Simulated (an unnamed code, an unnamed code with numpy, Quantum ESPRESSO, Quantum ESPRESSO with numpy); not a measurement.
# CeO2: band edges in two programs

Aim: do two plane-wave programs agree on the gap, masses and deformation potentials of CeO2?

Calculated with Quantum ESPRESSO 7.5 and the unnamed code; DFT PBE, scalar-relativistic, plane waves, SSSP efficiency pseudopotentials, in the first sound run; inputs show where later runs differ.

**What experiment says.**

For CeO2, fluorite (bulk CeO2, literature), “Strengths of covalent bonds in LnO2 determined from O K-edge XANES spectra using a Hubbard model” (2023, pmc:10646950) quotes earlier work: band gap (O 2p to Ce 4f charge-transfer optical gap, earlier measurement) 3.23 ± 0.05 eV [Literature optical onset of the O 2p to Ce 4f charge-transfer band].

Report form: the programs' logs are mostly left out.

### 1. Set-up

Symmetry: Fm-3m, No. 225, cubic system. Conventional cell: a = 5.469 Å, b = 5.469 Å, c = 5.469 Å, α = 90.00°, β = 90.00°, γ = 90.00°. Nearest to Ce lie 8 O at 2.37 Å. O has 4 Ce at 2.37 Å nearest. Farther neighbours and most contacts between anions are not listed.

### 2. Ground state, Quantum ESPRESSO

The self-consistent density of the unstrained cell, on which its band runs build.

scf.in reads:

```
&CONTROL
  calculation = 'scf'
  prefix      = 'x'
  outdir      = './tmp'
  pseudo_dir  = './pseudo'
  tprnfor     = .true.
  tstress     = .true.
/
&SYSTEM
  ibrav       = 0
  nat         = 3
  ntyp        = 2
  ecutwfc     = 60.0
  ecutrho     = 480.0
  occupations = 'fixed'
  nbnd        = 14
/
&ELECTRONS
  conv_thr         = 1.0d-12
  mixing_beta      = 0.7
  electron_maxstep = 100
/
ATOMIC_SPECIES
 Ce    140.1160  Ce.upf
 O      15.9990  O.upf
CELL_PARAMETERS angstrom
     0.000000000    2.734459419    2.734459419
     2.734459419    0.000000000    2.734459419
     2.734459419    2.734459419    0.000000000
ATOMIC_POSITIONS crystal
 Ce     0.000000000   0.000000000   0.000000000
 O      0.250000000   0.250000000   0.250000000
 O      0.750000000   0.750000000   0.750000000
K_POINTS automatic
 8 8 8 0 0 0
```

Started as:

```
$ OMP_NUM_THREADS=1 mpirun -n 4 pw.x -nk 4 -in scf.in > scf.out
```

This step gave:

- free energy: -7698.6532 eV
- energy per atom: -2566.2177 eV
- volume per atom: 13.63 Å³
- pressure: -0.02600 GPa
- gap on the ground-state mesh: 1.856 eV

At this level the gap is 1.86 eV on the k-mesh of the self-consistent run, which can miss the band edges.

### 3. Bands over the whole zone, Quantum ESPRESSO

A mesh of 18×18×18 points at fixed density shows where the extrema lie and feeds the interpolation.

nscf.in, as its differences from scf.in of step 2:

```diff
@@ -1,3 +1,4 @@
 &CONTROL
-  calculation = 'scf'
+  verbosity = 'high'
+  calculation = 'nscf'
   prefix      = 'x'
@@ -5,6 +6,5 @@
   pseudo_dir  = './pseudo'
-  tprnfor     = .true.
-  tstress     = .true.
 /
 &SYSTEM
+  nbnd = 21
   ibrav       = 0
@@ -15,5 +15,6 @@
   occupations = 'fixed'
-  nbnd        = 14
 /
 &ELECTRONS
+  diago_full_acc = .true.
+  diago_thr_init = 1.0d-9
   conv_thr         = 1.0d-12
@@ -34,2 +35,2 @@
 K_POINTS automatic
- 8 8 8 0 0 0
+ 18 18 18 0 0 0
```

Started as:

```
$ OMP_NUM_THREADS=1 mpirun -n 4 pw.x -nk 4 -in nscf.in > nscf.out
```

This step gave:

```yaml
gap_on_the_band_mesh: 1.85 eV
```

### 4. Effective masses, Quantum ESPRESSO

The curvature is taken from levels at small steps around each extremum, in 13 directions and at two step lengths.

bands.in, as its differences from nscf.in of step 3:

```diff
@@ -2,3 +2,3 @@
   verbosity = 'high'
-  calculation = 'nscf'
+  calculation = 'bands'
   prefix      = 'x'
@@ -34,3 +34,12 @@
  O      0.750000000   0.750000000   0.750000000
-K_POINTS automatic
- 18 18 18 0 0 0
+K_POINTS crystal
+ 159
+   0.000000000  0.000000000 -0.500000000 1
+   0.000000000  0.017408109 -0.482591891 1
+   0.017408109  0.000000000 -0.482591891 1
+   0.017408109  0.017408109 -0.500000000 1
+   0.012309392  0.012309392 -0.475381216 1
+  -0.012309392  0.012309392 -0.500000000 1
+   0.012309392  0.024618784 -0.487690608 1
+  -0.012309392  0.000000000 -0.487690608 1
+      [... 151 more points cut here ...]
```

Started as:

```
$ OMP_NUM_THREADS=1 mpirun -n 4 pw.x -nk 4 -in bands.in > bands.out
```

Numbers from this step:

```yaml
gap: 1.847 eV
least_direct_gap_at_the_extrema: 1.932 eV
```

Principal masses from central differences at 0.008 and 0.03 1/Å; none where several bands meet, where no mass tensor could be fitted or where the gap at the point is too small for a parabola; 0.04 and 0.08 1/Å away from Γ, extrapolated to zero step, since the plane-wave count jumps with k. Band extrema:

```csv
band,point,k1,k2,k3,valleys in the zone,degeneracy,E - E_VBM (eV),direct gap there (eV),m1 (m_e),m2 (m_e),m3 (m_e),DOS mass of one valley (m_e),conductivity mass (m_e),non-parabolicity (1/eV)
conduction,L,0,0,-0.5,4,1,1.847,2.624,1.46,11.6,11.6,5.79,3.49,-
conduction,X,0,-0.5,-0.5,3,1,1.886,2.458,2.68,2.68,9.75,4.13,3.54,-
valence,Γ-K 0.71,0,0.2679,-0.2679,12,1,0,1.932,1.1,1.43,2.09,1.48,1.43,-
```

Cartesian directions of the cell. Directional masses, by row:

```csv
band,point,branch from the edge,offset from the edge (eV),m along 100 (m_e),m along 010 (m_e),m along 001 (m_e),m along 110 (m_e),m along 101 (m_e),m along 011 (m_e),m along 111 (m_e)
conduction,L,1,0,3.49,3.49,3.49,2.06,11.6,11.6,6.52
conduction,X,1,0,9.8,2.68,2.68,4.2,4.2,2.69,3.54
conduction,X,2,0.0858,3.56,-,-,10.6,11,-,47.4
conduction,X,3,0.0858,3.56,19,17.9,6.03,5.91,15.8,7.36
valence,Γ-K 0.71,1,0,1.09,1.69,1.69,1.33,1.33,2.11,1.6
```

The refined gap is 1.847 eV, 9 meV under the value on the ground-state mesh, which misses an extremum. Spin–orbit coupling is left out, and with these heavy atoms it can move the edges and change the masses.

### 5. Transport from the interpolated bands, Quantum ESPRESSO

The bands are interpolated by star functions and summed on a fine mesh. With rigid bands and one relaxation time τ, the Seebeck coefficient is free of τ and the conductivities scale with it.

This step: DFT PBE, scalar-relativistic, plane waves, SSSP efficiency pseudopotentials (Quantum ESPRESSO with numpy post-processing).

This step gave:

- hole density-of-states mass at 300 K: 8.22 m_e, all valleys
- electron density-of-states mass at 300 K: 24.8 m_e, all valleys; rough where light
- gap used: 1.847 eV

Mean of the diagonal. Table of Seebeck coefficient by n-type doping:

```csv
n-type doping (cm^-3),300 K (μV/K),600 K (μV/K),900 K (μV/K)
1.0e17,-1082,-1176,497
1.0e18,-884,-977,-932
3.0e18,-789,-882,-919
1.0e19,-685,-779,-825
3.0e19,-591,-684,-732
1.0e20,-487,-580,-628
3.0e20,-393,-486,-533
1.0e21,-292,-383,-430
```

Mean of the diagonal. The Seebeck coefficient by p-type doping:

```csv
p-type doping (cm^-3),300 K (μV/K),600 K (μV/K),900 K (μV/K)
1.0e17,967,1057,1031
1.0e18,768,859,906
3.0e18,674,764,812
1.0e19,570,661,709
3.0e19,476,566,614
1.0e20,373,463,510
3.0e20,281,369,416
1.0e21,185,268,314
```

Settings: bands on 18×18×18 points, 1247 star functions (5 a point), sums on 108×108×108; no shift of the gap.

### 6. Deformation potentials, Quantum ESPRESSO

Levels of different cells share no zero. Differences between bands need none; single edges are taken against the potential at the nuclei and a deep semicore band.

This step gave:

* bulk modulus: 174.5 GPa
* conduction volume potential: -2.322 eV, from the electrostatic potential at the nuclei
* valence volume potential: 0.484 eV, from the electrostatic potential at the nuclei
* C11: 330.4 GPa
* C12: 95.9 GPa
* C44: 49.2 GPa
* Ξu of the L valleys: -0.762 eV, Herring-Vogt Xi_u of that conduction valley
* Ξu of the X valleys: 0.849 eV, Herring-Vogt Xi_u of that conduction valley
* effective acoustic potentials: 2.39 eV, electrons, as the scattering model takes them: the volume part, with a shear part where a uniaxial potential or b and d were obtained; below cubic symmetry the r.m.s. over the strain directions that were run, each counted once
* volume deformation potential of the gap: -2.805 eV, dE_gap/dlnV
* pressure coefficient of the gap: 16.1 meV/GPa

Central differences at +-0.01; hydro per unit volume strain; trig: xy = yz = xz; mean over a degenerate set; potential at the nuclei: smooth potential under a Gaussian of 0.2 Å, mean over atoms; neither reference gives absolute potentials. Deformation, by row:

```csv
strain,band,point,kx (Å⁻¹),ky (Å⁻¹),kz (Å⁻¹),"dE/d(strain), from the electrostatic potential at the nuclei (eV)",the same from the deepest semicore band (eV),lowest branch less the mean (eV),highest branch less the mean (eV)
hydro,conduction,L,0.574,-0.574,0.574,-2.322,-,-,-
hydro,conduction,X,-1.149,0,0,-2.356,-,-,-
hydro,valence,Γ-K 0.71,0,0.616,-0.616,0.484,-,-,-
zz,conduction,L,0.574,-0.574,0.574,-2.318,-,-,-
zz,conduction,X,-1.149,0,0,-2.635,-,-,-
zz,conduction,X,0,0,-1.149,-1.787,-,-,-
zz,valence,Γ-K 0.71,0,0.616,-0.616,1.209,-,-,-
zz,valence,Γ-K 0.71,0.616,-0.616,0,-0.974,-,-,-
trig,conduction,L,0.574,-0.574,0.574,0.506,0.5,-,-
trig,conduction,L,0.574,0.574,-0.574,0.507,0.5,-,-
trig,conduction,L,-0.574,-0.574,-0.574,-1.524,-1.531,-,-
trig,conduction,X,-1.149,0,0,0.031,0.024,-,-
trig,valence,Γ-K 0.71,0,0.616,-0.616,0.09,0.083,-,-
trig,valence,Γ-K 0.71,-0.616,0,-0.616,-0.109,-0.116,-,-
```

One per cent more volume, by uniform scaling, moves the gap of 1.85 eV by -28 meV.

### 7. Zone-centre phonons and dielectric response, Quantum ESPRESSO

The response to fields and displacements at Γ gives ε∞, the Born charges and the optical modes.

This step: DFT PBE, scalar-relativistic, plane waves, SSSP efficiency pseudopotentials (Quantum ESPRESSO 7.5).

ph.in reads:

```
phonons
&INPUTPH
  prefix = 'x'
  outdir = './tmp'
  fildyn = 'g.dyn'
  tr2_ph = 1.0d-16
  epsil  = .true.
/
0.000000000 0.000000000 0.000000000
```

scf.in is that of step 2.

Started as:

```
$ OMP_NUM_THREADS=1 mpirun -n 4 ph.x -nk 4 -in ph.in > ph.out
```

ε∞:

```
7.97 0.00 0.00
0.00 7.97 0.00
0.00 0.00 7.97
```

Born charge (rows field, columns displacement), before the sum rule (e), principal values of the symmetric part by kind of site:

```csv
atom,atoms with these values,low,middle,high,mean
Ce1,1,5.75,5.75,5.75,5.75
O2,2,-2.88,-2.88,-2.88,-2.88
```

In full for O2:

```
-2.88  0.00  0.00
 0.00 -2.88  0.00
 0.00  0.00 -2.88
```

Normalised displacements of the dynamical-matrix file; no sum rule. Modes at Γ, with each element's share of the kinetic energy:

```csv
mode,frequency (cm⁻¹),symmetry,Ce %,O %
1,3.6,T_1u G_15 G_4- I,81,19
2,3.6,T_1u G_15 G_4- I,81,19
3,3.6,T_1u G_15 G_4- I,81,19
4,257.2,T_1u G_15 G_4- I,19,81
5,257.2,T_1u G_15 G_4- I,19,81
6,257.2,T_1u G_15 G_4- I,19,81
7,417.2,T_2g G_25' G_5+ R,0,100
8,417.2,T_2g G_25' G_5+ R,0,100
9,417.2,T_2g G_25' G_5+ R,0,100
```

Displacements in mode 6 (257.2 cm⁻¹), the largest set to 1:
```
Ce1  0.13 -0.11 -0.23
O2  -0.57  0.50  1.00
O3  -0.57  0.50  1.00
```

Displacements in mode 9 (417.2 cm⁻¹), the largest set to 1:
```
Ce1  0.00  0.00  0.00
O2   0.01  0.32 -1.00
O3  -0.01 -0.32  1.00
```

The ε∞ is isotropic, 7.97. Mean Born charge (rows field, columns displacement), before the sum rule: Ce1 5.75, O2 -2.88 e.

### 8. Modes, infrared intensities and the static constant, Quantum ESPRESSO

The dynamical matrix is diagonalised with the sum rule, and the modes' dipoles give the ionic part of the static constant.

dynmat.in reads:

```
&INPUT
  fildyn = 'g.dyn'
  asr    = 'simple'
  fileig = 'dynmat.eig'
  lperm  = .true.
/
```

Started as:

```
$ dynmat.x -in dynmat.in > dynmat.out
```

Unit eigenvectors of the mass-weighted matrix after the sum rule; no LO-TO term. The modes at Γ (shares of kinetic energy by element, %):

```csv
mode,frequency (cm⁻¹),symmetry,Ce %,O %
1,0.0,T_1u G_15 G_4- I,81,19
2,0.0,T_1u G_15 G_4- I,81,19
3,0.0,T_1u G_15 G_4- I,81,19
4,257.0,T_1u G_15 G_4- I,19,81
5,257.0,T_1u G_15 G_4- I,19,81
6,257.0,T_1u G_15 G_4- I,19,81
7,417.1,T_2g G_25' G_5+ R,0,100
8,417.1,T_2g G_25' G_5+ R,0,100
9,417.1,T_2g G_25' G_5+ R,0,100
```

Each mode apart, no LO-TO term. Infrared lines, with heights relative to the strongest:

```csv
position (cm⁻¹),lines merged,label,"IR intensity, relative"
257,3,T_1u G_15 G_4- I,100
417,3,T_2g G_25' G_5+ R,0.0
```

ε₀ (ions relaxed, fixed cell):

```
31.10  0.00  0.00
 0.00 31.10  0.00
 0.00  0.00 31.10
```

The highest mode in this list at Γ, 417.1 cm⁻¹, is mostly motion of O (100 % of the kinetic energy). The strongest infrared line lies at 257 cm⁻¹ (T_1u G_15 G_4- I).

### 9. Bands over the whole zone, the unnamed code

This step: DFT PBE, scalar-relativistic, plane waves, PAW (unnamed code).

input.yaml reads:

```yaml
crystal:
  lattice:
    - [0.0, 2.734459419, 2.734459419]
    - [2.734459419, 0.0, 2.734459419]
    - [2.734459419, 2.734459419, 0.0]
  atoms:
    - { symbol: Ce, position: [0.0, 0.0, 0.0] }
    - { symbol: O, position: [0.25, 0.25, 0.25] }
    - { symbol: O, position: [0.75, 0.75, 0.75] }
kpoints:
  mp_grid: { grid: [8, 8, 8] }
  band_path:
    path:
      - [[0.0, 0.0, 0.0], [0.5, 0.0, 0.5], [0.625, 0.25, 0.625]]
      - [[0.375, 0.375, 0.75], [0.0, 0.0, 0.0], [0.5, 0.5, 0.5], [0.5, 0.25, 0.75], [0.5, 0.0, 0.5]]
    npoints: 8
hamiltonian:
  xc: pbe
scf:
  occupations: { method: gaussian, width: 0.01 }
  n_extra_bands: 9
output:
  eigenvalues: true
  boltztrap: { nscf_kmesh: [18, 18, 18] }
checkpoint:
  read: start.run
  write: ck
  compress: false
  write_wavefunctions: false
  write_every: 100000
```

Started as:

```
$ dft run input.yaml --threads 4 --pin off --max-ram 9216MiB --backend cpu --events-out ev --progress --plain --runs-dir out
```

Wall time 1.8 s (4 threads); peak memory 0.33 GiB.

Numbers from this step:

- free energy: -7715.8261 eV
- energy per atom: -2571.9420 eV
- gap on the ground-state mesh: 1.892 eV
- direct gap on the ground-state mesh: 1.992 eV

Electronic bands along the path, in eV, zero at the Fermi level of the run; v1 is the highest filled band, c1 the lowest empty one:

```csv
point,v4,v3,v2,v1,c1,c2,c3,c4
Γ,-4.64,-1.51,-1.51,-1.51,1.25,1.25,1.25,1.48
halfway,-3.28,-3.18,-1.20,-1.20,1.10,1.26,1.26,1.38
X,-2.14,-1.68,-1.68,-1.51,0.98,1.07,1.07,1.23
halfway,-2.17,-1.85,-1.59,-1.50,1.04,1.06,1.08,1.22
U,-2.28,-2.22,-1.65,-1.24,1.02,1.11,1.14,1.23
jump to K,-2.28,-2.22,-1.65,-1.24,1.02,1.11,1.14,1.23
halfway,-3.02,-2.41,-2.04,-1.08,1.11,1.20,1.28,1.46
Γ,-4.64,-1.51,-1.51,-1.51,1.25,1.25,1.25,1.48
halfway,-3.40,-1.90,-1.68,-1.68,1.19,1.19,1.25,1.41
L,-2.19,-2.12,-1.72,-1.72,0.95,1.12,1.12,1.26
halfway,-2.99,-1.99,-1.82,-1.16,0.99,1.11,1.20,1.25
W,-1.98,-1.98,-1.62,-1.56,1.01,1.12,1.12,1.35
halfway,-2.10,-1.79,-1.66,-1.53,1.04,1.08,1.09,1.23
X,-2.14,-1.68,-1.68,-1.51,0.98,1.07,1.07,1.23
```

The path shows an indirect gap of 1.89 eV (valence top between K and Γ, conduction bottom at L). The least direct gap is 1.96 eV.

### 10. Effective masses, the unnamed code

input.yaml, the sections that differ from step 9:

```yaml
kpoints:
  mp_grid: { grid: [8, 8, 8] }
output:
  eigenvalues: true
  eigenstates:
    kpoints:
      - [0.0, 0.0, -0.5]
      - [0.0, 0.003481622, -0.496518378]
      - [0.003481622, 0.0, -0.496518378]
      - [0.003481622, 0.003481622, -0.5]
      - [0.002461878, 0.002461878, -0.495076243]
      - [-0.002461878, 0.002461878, -0.5]
      - [0.002461878, 0.004923757, -0.497538122]
      - [-0.002461878, 0.0, -0.497538122]
      [... 151 more points cut here ...]
# crystal, hamiltonian, scf, checkpoint: as in step 9
```

The job ended after 1.4 s (4 threads; peak memory 0.32 GiB; 5.2 s of CPU time).

This step gave:

| Item | Value |
| --- | --- |
| gap | 1.883 eV |
| least direct gap at the extrema | 1.969 eV |

Principal masses from central differences at 0.008 and 0.03 1/Å; none where several bands meet, where no mass tensor could be fitted or where the gap at the point is too small for a parabola. Band extrema:

```csv
band,point,k1,k2,k3,valleys in the zone,degeneracy,E - E_VBM (eV),direct gap there (eV),m1 (m_e),m2 (m_e),m3 (m_e),DOS mass of one valley (m_e),conductivity mass (m_e),non-parabolicity (1/eV)
conduction,L,0,0,-0.5,4,1,1.883,2.664,1.44,11.4,11.4,5.72,3.46,-
conduction,X,0,-0.5,-0.5,3,1,1.921,2.498,2.68,2.68,9.74,4.13,3.54,-
valence,Γ-K 0.71,0,0.2679,-0.2679,12,1,0,1.969,1.1,1.43,2.11,1.49,1.44,-
```

Cartesian directions of the cell. Directional masses, by row:

```csv
band,point,branch from the edge,offset from the edge (eV),m along 100 (m_e),m along 010 (m_e),m along 001 (m_e),m along 110 (m_e),m along 101 (m_e),m along 011 (m_e),m along 111 (m_e)
conduction,L,1,0,3.46,3.46,3.46,2.04,11.4,11.4,6.45
conduction,X,1,0,9.67,2.68,2.68,4.21,4.21,2.68,3.54
conduction,X,2,0.0888,3.59,-,-,11.5,11.5,-,-
conduction,X,3,0.0888,3.59,18.6,18.6,6.02,6.02,15.6,7.33
valence,Γ-K 0.71,1,0,1.1,1.7,1.7,1.34,1.34,2.11,1.61
```

The refined gap is 1.883 eV, 9 meV under the value on the ground-state mesh, which misses an extremum. Spin–orbit coupling is left out, and with these heavy atoms it can move the edges and change the masses.

### 11. Transport from the interpolated bands, the unnamed code

This step: DFT PBE, scalar-relativistic, plane waves, PAW (unnamed code with numpy post-processing).

Numbers from this step:

```yaml
hole_density_of_states_mass_at_300_k: 8.18 m_e, all valleys
electron_density_of_states_mass_at_300_k: 24.4 m_e, all valleys; rough where light
gap_used: 1.883 eV
```

Mean of the diagonal. The Seebeck coefficient by n-type doping:

```csv
n-type doping (cm^-3),300 K (μV/K),600 K (μV/K),900 K (μV/K)
1.0e17,-1080,-1174,336
1.0e18,-882,-975,-965
3.0e18,-787,-880,-922
1.0e19,-684,-777,-824
3.0e19,-589,-682,-730
1.0e20,-486,-578,-626
3.0e20,-392,-484,-532
1.0e21,-291,-381,-428
```

(Part 1 of 2 ends here.)

[Launcher and loader lines and one remark on files are left out of these logs.]

[Logs are printed without paths, hosts, clocks, repeated set-up lines and the standing remarks that a program may print on its own settings, such as how far it seeks lower states.]

[Hosts, paths, dates, database ids (printed as entryN), source tags and the programs' standing remarks are cut or masked in the printed files.]
